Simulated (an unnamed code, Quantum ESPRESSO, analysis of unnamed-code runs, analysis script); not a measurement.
Where Al_i (6-fold void) puts its levels in AlN (P6_3mc) (Quantum ESPRESSO). The cell holds 73 atoms: 37 Al and 36 N. Cell: a = 9.345 Å, b = 9.345 Å, c = 9.978 Å, α = 90.0°, β = 90.0°, γ = 120.0°. It derives from AlN (space group P6_3mc). Nearest the centre at fractional (0.667, 0.667, 0.345): Al73 at 0.60 Å, N43 at 1.97 Å, N67 at 1.99 Å, Al65 at 2.05 Å, Al41 at 2.08 Å, Al33 at 2.33 Å, N35 at 2.44 Å, Al66 at 2.45 Å. The calculation used Quantum ESPRESSO plane-wave DFT, PBEsol, GBRV 1.5 PBEsol potentials; relaxation of all atoms of a defect supercell (and 2 further levels or steps) in Quantum ESPRESSO 7.5 and analysis script, with k points one point (1/4, 1/4, 1/4), cutoff 544.228 eV, 150 bands, potential files N: n_pbesol_v1.2.uspp.F.UPF, Al: al_pbesol_v1.uspp.F.UPF, valence N: 5.0, Al: 3.0 e, potential kinds N: us, Al: us, pp set GBRV 1.5 PBEsol, ecut scale 0.9, cell from relaxed with Quantum ESPRESSO at this level in an earlier run in one of its runs. The gap of the host is 4.08 eV, the level (plus 2/plus 1) is 2.82 eV above the valence top and the formation energy at charge plus 3, Fermi level at the valence top, the exchanged atoms from their elements is -0.01 eV. The formation energy at charge plus 2, Fermi level at the valence top, the exchanged atoms from their elements is 2.74 eV and the formation energy at charge plus 1, Fermi level at the valence top, the exchanged atoms from their elements is 5.56 eV. The formation energy at charge 0, Fermi level at the valence top, the exchanged atoms from their elements is 9.52 eV. It took 4 runs, 6.4 min in all on 4 MPI ranks of Intel Xeon Platinum 8488C (Sapphire Rapids), shared host (the runs of this entry). With Quantum ESPRESSO, Al_i (6-fold void) has (+2/+1) at 2.82 eV above the valence top and, in doubt (see the remarks), (+3/+2) at 2.76 and (+1/0) at 3.95 eV, in a gap of 4.08 eV (charges 0 to +3 were run). The largest correction, 2.594 eV at charge +3, is 2.348 eV from the point charge and 0.245 eV from the shift. The program's warnings: negative rho and the system is metallic, specify occupations. Limits: one k-point off the zone centre stands for the whole zone; the host was not tested for a distortion of lower energy; PBEsol makes the gap too small and tends to spread out bound carriers.

[Hosts, paths, dates, database ids (printed as entryN), source tags and the programs' standing remarks are cut or masked in the printed files.]
